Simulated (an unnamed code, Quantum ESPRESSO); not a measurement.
# NbC (Fm-3m): electron–phonon coupling with Quantum ESPRESSO, part 5 of 5

Each step names its level of theory.

So far, highest frequency, solved or plainly interpolated (cm⁻¹): step 4 (phonons and couplings with ph.x: Fermi–Dirac smearing of 0.1 eV) 620; step 5 (matrix elements on the k mesh: PseudoDojo files, cutoff 1115.67 eV, Fermi–Dirac …, PBE PseudoDojo norm-conserving) 658. The relaxed cell has a = 4.485 Å (conventional setting).

**7. Second program, linear response: Fermi–Dirac smearing of 0.1 eV**

Level of this step: DFT PBE, scalar-relativistic, plane waves, PseudoDojo norm-conserving pseudopotentials (Quantum ESPRESSO).

ph.x gives each mode's frequency and linewidth; λ of a mode follows from Gaussian double-delta sums over the k mesh, here at four widths.

ph.in

```
phonons and couplings
 &inputph
    prefix='x',
    outdir='./tmp',
    tr2_ph=1.0d-15,
    fildyn='x.dyn',
    fildvscf='dvscf',
    ldisp=.true.,
    nq1=2,
    nq2=2,
    nq3=2,
    electron_phonon='simple',
    el_ph_ngauss=0,
    el_ph_sigma=0.00734986,
    el_ph_nsigma=4,
    alpha_mix(1)=0.5,
    amass(1)=92.9064,
    amass(2)=12.011,
 /
```

Run with:

```bash
$ OMP_NUM_THREADS=1 mpirun -n 4 ph.x -nk 4 -in ph.in > ph.x.log
```

The program printed:

```text
[banner, memory and clock lines left out]
Program PHONON v.7.5

     ./tmp/x.save/

     IMPORTANT: XC functional enforced from input :
     Exchange-correlation= PBE
                           (   1   4   3   4   0   0   0)
     Any further DFT definition will be discarded
     Please, verify this is what you really want

     G-vector sticks info

     Reading collected, re-writing distributed wavefunctions in ./tmp/

     Dynamical matrices for ( 2, 2, 2)  uniform grid of q-points
     (   3 q-points):
       N         xq(1)         xq(2)         xq(3)
       1   0.000000000   0.000000000   0.000000000
       2  -0.353553391  -0.353553391   0.353553391
       3  -0.707106781   0.000000000   0.000000000

     Number and degeneracy of irreps per q-point
       N         xq(1)         xq(2)         xq(3)   N irreps
       1   0.000000000   0.000000000   0.000000000       2
        3   3
       2  -0.353553391  -0.353553391   0.353553391       4
        1   2   1   2
       3  -0.707106781   0.000000000   0.000000000       4
        1   1   2   2

     Saving dvscf to file. Distribute only q points, not irreducible representations.

     Calculation of q =    0.0000000   0.0000000   0.0000000

     phonons and couplings

     bravais-lattice index     =            0
     lattice parameter (alat)  =       5.9936  a.u.
     unit-cell volume          =     152.2478 (a.u.)^3
     number of atoms/cell      =            2
     number of atomic types    =            2
     kinetic-energy cut-off    =      82.0000  Ry
     charge density cut-off    =     328.0000  Ry
     convergence threshold     =      1.0E-15
     beta                      =       0.5000
     number of iterations used =            4
     Exchange-correlation= PBE
                           (   1   4   3   4   0   0   0)

     celldm(1)=    5.99361  celldm(2)=    0.00000  celldm(3)=    0.00000
     celldm(4)=    0.00000  celldm(5)=    0.00000  celldm(6)=    0.00000

     crystal axes: (cart. coord. in units of alat)
               a(1) = (  0.0000  0.7071  0.7071 )
               a(2) = (  0.7071  0.0000  0.7071 )
               a(3) = (  0.7071  0.7071  0.0000 )

     reciprocal axes: (cart. coord. in units 2 pi/alat)
               b(1) = ( -0.7071  0.7071  0.7071 )
               b(2) = (  0.7071 -0.7071  0.7071 )
               b(3) = (  0.7071  0.7071 -0.7071 )

     Atoms inside the unit cell:

     Cartesian axes

     site n.  atom      mass           positions (alat units)
        1  Nb     92.9064   tau(    1) = (    0.00000    0.00000    0.00000  )
        2  C      12.0110   tau(    2) = (    0.70711    0.70711    0.70711  )

     Computing dynamical matrix for
                    q = (   0.0000000   0.0000000   0.0000000 )

     49 Sym.Ops. (with q -> -q+G )

     G cutoff =  298.4637  (  15353 G-vectors)     FFT grid: ( 36, 36, 36)

     number of k points=    29  Fermi-Dirac smearing, width (Ry)=  0.0073

     PseudoPot. # 1 for Nb read from file:
     ./pseudo/Nb.upf
     Pseudo is Norm-conserving + core correction, Zval = 13.0
     Using radial grid of 1680 points,  6 beta functions with:
                l(1) =   0
                l(2) =   0
                l(3) =   1
                l(4) =   1
                l(5) =   2
                l(6) =   2

     PseudoPot. # 2 for C  read from file:
     ./pseudo/C.upf
     Pseudo is Norm-conserving + core correction, Zval =  4.0
     Using radial grid of 1248 points,  4 beta functions with:
                l(1) =   0
                l(2) =   0
                l(3) =   1
                l(4) =   1

     Mode symmetry, O_h (m-3m)  point group:

     Atomic displacements:
     There are    2 irreducible representations

     Representation     1      3 modes -  To be done

     Representation     2      3 modes -  To be done

     Alpha used in Ewald sum =   2.8000

     Representation #   1 modes #   1   2   3

     Self-consistent Calculation

     Pert. #  1: Fermi energy shift (Ry) =    -8.1856E-26     1.5673E-37
     Pert. #  2: Fermi energy shift (Ry) =     1.7233E-26    -1.0971E-37
     Pert. #  3: Fermi energy shift (Ry) =    -4.2005E-26    -3.1347E-38

      thresh= 1.000E-02 alpha_mix =  0.500 |ddv_scf|^2 =  2.122E-07

     Pert. #  1: Fermi energy shift (Ry) =    -6.0585E-26     0.0000E+00
     Pert. #  2: Fermi energy shift (Ry) =     1.5079E-26    -9.7958E-40
     Pert. #  3: Fermi energy shift (Ry) =     1.3463E-27    -9.7958E-40

      thresh= 4.607E-05 alpha_mix =  0.500 |ddv_scf|^2 =  7.437E-09

     Pert. #  1: Fermi energy shift (Ry) =     1.7233E-26    -1.2245E-40
     Pert. #  2: Fermi energy shift (Ry) =    -4.3082E-27     1.8367E-40
     Pert. #  3: Fermi energy shift (Ry) =    -1.2925E-26    -5.5101E-40

      thresh= 8.624E-06 alpha_mix =  0.500 |ddv_scf|^2 =  3.047E-10

     Pert. #  1: Fermi energy shift (Ry) =     2.2618E-26     0.0000E+00
     Pert. #  2: Fermi energy shift (Ry) =     1.4540E-26     2.7551E-40
     Pert. #  3: Fermi energy shift (Ry) =    -2.6926E-27     1.5306E-41

      thresh= 1.746E-06 alpha_mix =  0.500 |ddv_scf|^2 =  2.030E-11

     Pert. #  1: Fermi energy shift (Ry) =     3.1235E-26     1.9132E-41
     Pert. #  2: Fermi energy shift (Ry) =    -2.6926E-26     1.5306E-41
     Pert. #  3: Fermi energy shift (Ry) =     1.6156E-26    -9.5662E-42

      thresh= 4.505E-07 alpha_mix =  0.500 |ddv_scf|^2 =  1.135E-13

     Pert. #  1: Fermi energy shift (Ry) =    -4.5236E-26    -1.5306E-41
[...]
thresh= 3.370E-08 alpha_mix =  0.500 |ddv_scf|^2 =  1.273E-15

[...]
thresh= 3.568E-09 alpha_mix =  0.500 |ddv_scf|^2 =  4.948E-17

     End of self-consistent calculation

     Convergence has been achieved

     Representation #   2 modes #   4   5   6

     Self-consistent Calculation

[...]
thresh= 1.000E-02 alpha_mix =  0.500 |ddv_scf|^2 =  2.180E-06

[...]
thresh= 1.476E-04 alpha_mix =  0.500 |ddv_scf|^2 =  3.544E-08

[...]
thresh= 1.883E-05 alpha_mix =  0.500 |ddv_scf|^2 =  2.942E-09

[...]
thresh= 5.424E-06 alpha_mix =  0.500 |ddv_scf|^2 =  1.069E-11

[...]
Pert. #  2: Fermi energy shift (Ry) =     8.6165E-27     3.8265E-42
     Pert. #  3: Fermi energy shift (Ry) =     1.0771E-26    -1.5306E-41

      thresh= 3.269E-07 alpha_mix =  0.500 |ddv_scf|^2 =  5.830E-13

     Pert. #  1: Fermi energy shift (Ry) =    -1.2925E-26     2.1285E-41
     Pert. #  2: Fermi energy shift (Ry) =    -2.1541E-27     1.3393E-41
     Pert. #  3: Fermi energy shift (Ry) =    -4.3082E-27    -6.6963E-42

[...]
a(2) = (   0.707107   0.000000   0.707107 )
               a(3) = (   0.707107   0.707107   0.000000 )

     reciprocal axes: (cart. coord. in units 2 pi/alat)
               b(1) = ( -0.707107  0.707107  0.707107 )
               b(2) = (  0.707107 -0.707107  0.707107 )
               b(3) = (  0.707107  0.707107 -0.707107 )

     PseudoPot. # 1 for Nb read from file:
     ./pseudo/Nb.upf
     Pseudo is Norm-conserving + core correction, Zval = 13.0
     Using radial grid of 1680 points,  6 beta functions with:
[...]
PseudoPot. # 2 for C  read from file:
     ./pseudo/C.upf
     Pseudo is Norm-conserving + core correction, Zval =  4.0
     Using radial grid of 1248 points,  4 beta functions with:
[...]
atomic species   valence    mass     pseudopotential
     Nb               13.00    92.90640     Nb( 1.00)
     C                 4.00    12.01100     C ( 1.00)

     48 Sym. Ops., with inversion, found

   Cartesian axes

     site n.     atom                  positions (alat units)
         1        Nb     tau(   1) = (   0.0000000   0.0000000   0.0000000  )
         2        C      tau(   2) = (   0.7071068   0.7071068   0.7071068  )

     number of k points=   118  Fermi-Dirac smearing, width (Ry)=  0.0073

     Number of k-points >= 100: set verbosity='high' to print them.

     Dense  grid:    15353 G-vectors     FFT dimensions: (  36,  36,  36)

     The potential is recalculated from file :
     ./tmp/_ph0/x.q_3/x.save/charge-density

     Starting wfcs are   14 atomic +    4 random wfcs

     Band Structure Calculation
     Davidson diagonalization with overlap

     ethr =  5.88E-11,  avg # of iterations = 16.1

     End of band structure calculation

     Number of k-points >= 100: set verbosity='high' to print the bands.

     the Fermi energy is    18.8185 ev

     Writing config to output data dir ./tmp/_ph0/x.q_3/x.save/ :
     XML data file

     phonons and couplings

     bravais-lattice index     =            0
     lattice parameter (alat)  =       5.9936  a.u.
     unit-cell volume          =     152.2478 (a.u.)^3
     number of atoms/cell      =            2
     number of atomic types    =            2
     kinetic-energy cut-off    =      82.0000  Ry
     charge density cut-off    =     328.0000  Ry
     convergence threshold     =      1.0E-15
     beta                      =       0.5000
     number of iterations used =            4
     Exchange-correlation= PBE
                           (   1   4   3   4   0   0   0)

     celldm(1)=    5.99361  celldm(2)=    0.00000  celldm(3)=    0.00000
     celldm(4)=    0.00000  celldm(5)=    0.00000  celldm(6)=    0.00000

     crystal axes: (cart. coord. in units of alat)
               a(1) = (  0.0000  0.7071  0.7071 )
               a(2) = (  0.7071  0.0000  0.7071 )
               a(3) = (  0.7071  0.7071  0.0000 )

     reciprocal axes: (cart. coord. in units 2 pi/alat)
               b(1) = ( -0.7071  0.7071  0.7071 )
               b(2) = (  0.7071 -0.7071  0.7071 )
               b(3) = (  0.7071  0.7071 -0.7071 )

     Atoms inside the unit cell:

     Cartesian axes

     site n.  atom      mass           positions (alat units)
        1  Nb     92.9064   tau(    1) = (    0.00000    0.00000    0.00000  )
        2  C      12.0110   tau(    2) = (    0.70711    0.70711    0.70711  )

     Computing dynamical matrix for
                    q = (  -0.7071068   0.0000000   0.0000000 )

     17 Sym.Ops. (with q -> -q+G )

     G cutoff =  298.4637  (  15353 G-vectors)     FFT grid: ( 36, 36, 36)

     number of k points=   118  Fermi-Dirac smearing, width (Ry)=  0.0073

     PseudoPot. # 1 for Nb read from file:
     ./pseudo/Nb.upf
     Pseudo is Norm-conserving + core correction, Zval = 13.0
     Using radial grid of 1680 points,  6 beta functions with:
[...]
l(3) =   1
                l(4) =   1
                l(5) =   2
                l(6) =   2

     PseudoPot. # 2 for C  read from file:
     ./pseudo/C.upf
     Pseudo is Norm-conserving + core correction, Zval =  4.0
     Using radial grid of 1248 points,  4 beta functions with:
                l(1) =   0
                l(2) =   0
                l(3) =   1
                l(4) =   1

     Mode symmetry, D_4h(4/mmm) point group:

     Atomic displacements:
     There are    4 irreducible representations

     Representation     1      1 modes -  To be done

     Representation     2      1 modes -  To be done

     Representation     3      2 modes -  To be done

     Representation     4      2 modes -  To be done

     Alpha used in Ewald sum =   2.8000

     Representation #   1 mode #   1

     Self-consistent Calculation

[...]
End of self-consistent calculation

     Convergence has been achieved

     Representation #   2 mode #   2

     Self-consistent Calculation

[...]
End of self-consistent calculation

     Convergence has been achieved

     Representation #   3 modes #   3   4

     Self-consistent Calculation

[...]
End of self-consistent calculation

     Convergence has been achieved

     Representation #   4 modes #   5   6

     Self-consistent Calculation

      thresh= 1.000E-02 alpha_mix =  0.500 |ddv_scf|^2 =  1.221E-05

      thresh= 3.494E-04 alpha_mix =  0.500 |ddv_scf|^2 =  7.736E-08

      thresh= 2.781E-05 alpha_mix =  0.500 |ddv_scf|^2 =  9.090E-09

      thresh= 9.534E-06 alpha_mix =  0.500 |ddv_scf|^2 =  6.389E-11

      thresh= 7.993E-07 alpha_mix =  0.500 |ddv_scf|^2 =  2.782E-12

      thresh= 1.668E-07 alpha_mix =  0.500 |ddv_scf|^2 =  3.824E-14

      thresh= 1.956E-08 alpha_mix =  0.500 |ddv_scf|^2 =  5.316E-15

      thresh= 7.291E-09 alpha_mix =  0.500 |ddv_scf|^2 =  2.247E-17

     End of self-consistent calculation

     Convergence has been achieved

     Number of q in the star =    3
     List of q in the star:
          1  -0.707106781  -0.000000000   0.000000000
          2   0.000000000  -0.000000000  -0.707106781
          3  -0.000000000  -0.707106781   0.000000000

     Diagonalizing the dynamical matrix

     q = (   -0.707106781   0.000000000   0.000000000 )

 **************************************************************************
     freq (    1) =       5.888692 [THz] =     196.425635 [cm-1]
     freq (    2) =       5.888692 [THz] =     196.425635 [cm-1]
     freq (    3) =       6.849426 [THz] =     228.472272 [cm-1]
     freq (    4) =      16.090744 [THz] =     536.729457 [cm-1]
     freq (    5) =      16.090744 [THz] =     536.729457 [cm-1]
     freq (    6) =      17.213671 [THz] =     574.186274 [cm-1]
 **************************************************************************

     Mode symmetry, D_4h(4/mmm) point group:

     freq (   1-   2) =        196.4  [cm-1]   --> E_u  X_5' M_5'
     freq (   3-   3) =        228.5  [cm-1]   --> A_2u X_4' M_4'
     freq (   4-   5) =        536.7  [cm-1]   --> E_u  X_5' M_5'
     freq (   6-   6) =        574.2  [cm-1]   --> A_2u X_4' M_4'

     Gaussian Broadening:   0.007 Ry, ngauss=   0
     DOS =  5.914350 states/spin/Ry/Unit Cell at Ef= 18.896567 eV
     double delta at Ef =131.176673
[...]
Gaussian Broadening:   0.015 Ry, ngauss=   0
     DOS =  4.857983 states/spin/Ry/Unit Cell at Ef= 18.835666 eV
     double delta at Ef = 84.414799
[...]
Gaussian Broadening:   0.022 Ry, ngauss=   0
     DOS =  5.318453 states/spin/Ry/Unit Cell at Ef= 18.798466 eV
     double delta at Ef = 84.369470
[...]
lambda(    5)=  0.0577   gamma=   75.85 GHz
     lambda(    6)=  0.0574   gamma=   86.40 GHz

     Gaussian Broadening:   0.029 Ry, ngauss=   0
     DOS =  5.473135 states/spin/Ry/Unit Cell at Ef= 18.775122 eV
     double delta at Ef = 80.678495
     lambda(    1)=  0.1233   gamma=   22.34 GHz
     lambda(    2)=  0.1233   gamma=   22.34 GHz
     lambda(    3)=  0.0785   gamma=   19.26 GHz
     lambda(    4)=  0.0617   gamma=   83.46 GHz
     lambda(    5)=  0.0617   gamma=   83.46 GHz
     lambda(    6)=  0.0425   gamma=   65.89 GHz
```

Numbers from this step:

```
omega log against width : 24.64, 21.43, 20.19, 20.11 meV, at widths 0.1 to 0.4 eV
```

As ph.x prints them, no sum rule imposed; at the zone centre the sum is no linewidth. Double-delta sums:

| q1 | q2 | q3 | star | mode | omega (meV) | lambda_q, sigma 0.1 eV | lambda_q, sigma 0.2 eV | lambda_q, sigma 0.3 eV | lambda_q, sigma 0.4 eV | half width at sigma 0.2 (meV) |
| --- | --- | --- | --- | --- | --- | --- | --- | --- | --- | --- |
| 0 | 0 | 0 | 1 | 1 | 0.7836 | 0 | 0 | 0 | 0 | 4.14e-5 |
| 0 | 0 | 0 | 1 | 2 | 0.7836 | 0 | 0 | 0 | 0 | 4.14e-5 |
| 0 | 0 | 0 | 1 | 3 | 0.7836 | 0 | 0 | 0 | 0 | 4.14e-5 |
| 0 | 0 | 0 | 1 | 4 | 63.76 | 0 | 0.0163 | 0.0568 | 0.0651 | 0.07448 |
| 0 | 0 | 0 | 1 | 5 | 63.76 | 0 | 0.0163 | 0.0568 | 0.0651 | 0.07448 |
| 0 | 0 | 0 | 1 | 6 | 63.76 | 0 | 0.0163 | 0.0568 | 0.0651 | 0.07448 |
| 0 | 0 | 0.5 | 4 | 1 | 14.01 | 0.3167 | 0.5649 | 0.8862 | 0.9673 | 0.1244 |
| 0 | 0 | 0.5 | 4 | 2 | 14.01 | 0.3167 | 0.5649 | 0.8862 | 0.9673 | 0.1244 |
| 0 | 0 | 0.5 | 4 | 3 | 24.52 | 0.4569 | 0.6282 | 1.031 | 1.165 | 0.4235 |
| 0 | 0 | 0.5 | 4 | 4 | 72.39 | 0.0432 | 0.038 | 0.0472 | 0.051 | 0.2232 |
| 0 | 0 | 0.5 | 4 | 5 | 72.39 | 0.0432 | 0.038 | 0.0472 | 0.051 | 0.2232 |
| 0 | 0 | 0.5 | 4 | 6 | 81.64 | 0.0032 | 0.0362 | 0.0777 | 0.0935 | 0.2705 |
| 0 | 0.5 | 0.5 | 3 | 1 | 24.35 | 0.1165 | 0.1161 | 0.1224 | 0.1233 | 0.07725 |
| 0 | 0.5 | 0.5 | 3 | 2 | 24.35 | 0.1165 | 0.1161 | 0.1224 | 0.1233 | 0.07725 |
| 0 | 0.5 | 0.5 | 3 | 3 | 28.33 | 0.2261 | 0.1506 | 0.1067 | 0.0785 | 0.1356 |
| 0 | 0.5 | 0.5 | 3 | 4 | 66.55 | 0.0854 | 0.071 | 0.0577 | 0.0617 | 0.3527 |
| 0 | 0.5 | 0.5 | 3 | 5 | 66.55 | 0.0854 | 0.071 | 0.0577 | 0.0617 | 0.3527 |
| 0 | 0.5 | 0.5 | 3 | 6 | 71.19 | 0.1434 | 0.0889 | 0.0574 | 0.0425 | 0.5055 |

Mean over the q mesh without its centre; few wavevectors enter, so none of the widths can be taken as converged. Table of coupling constant λ, lambda by Gaussian width:

| Gaussian width (eV) | coupling constant λ, lambda |
| --- | --- |
| 0.100 | 1.01 |
| 0.200 | 1.33 |
| 0.300 | 1.93 |
| 0.400 | 2.09 |

λ runs from 1.01 at 0.1 eV to 2.09 at 0.4 eV.

**8. Summary of results**

| Item | Value |
| --- | --- |
| phonon run of the rows without a label of their own | PBE, q 2×2×2, k 8×8×8 |
| coupling λ by Gaussian sums at 0.2 eV, Quantum ESPRESSO, GBRV, cutoff 707 eV, q 3×3×3, k 12×12×12 | 2.10 |
| coupling λ by Gaussian sums at 0.2 eV, the unnamed code, PseudoDojo, cutoff 1116 eV, q 2×2×2, k 8×8×8 | 1.33 |
| coupling λ by Gaussian sums at 0.2 eV, Quantum ESPRESSO, PseudoDojo, cutoff 1116 eV, q 2×2×2, k 8×8×8 | 1.33 |

**Reading.** Under gradient-corrected functionals ph.x can misplace modes where the density is low; no frozen-phonon run checks these frequencies. With the same potentials, cutoff and meshes the two programs' mean λ differ by under 0.1 % over the four widths. In the last run that gave them, λ from the Gaussian sums still varies by a factor of 2.1 between widths of 0.1 and 0.4 eV; these sums hold few wavevectors and leave out the zone centre.

[Logs are printed without paths, hosts, clocks, repeated set-up lines and the standing remarks that a program may print on its own settings, such as how far it seeks lower states.]

[Hosts, paths, dates, database ids (printed as entryN), source tags and the programs' standing remarks are cut or masked in the printed files.]
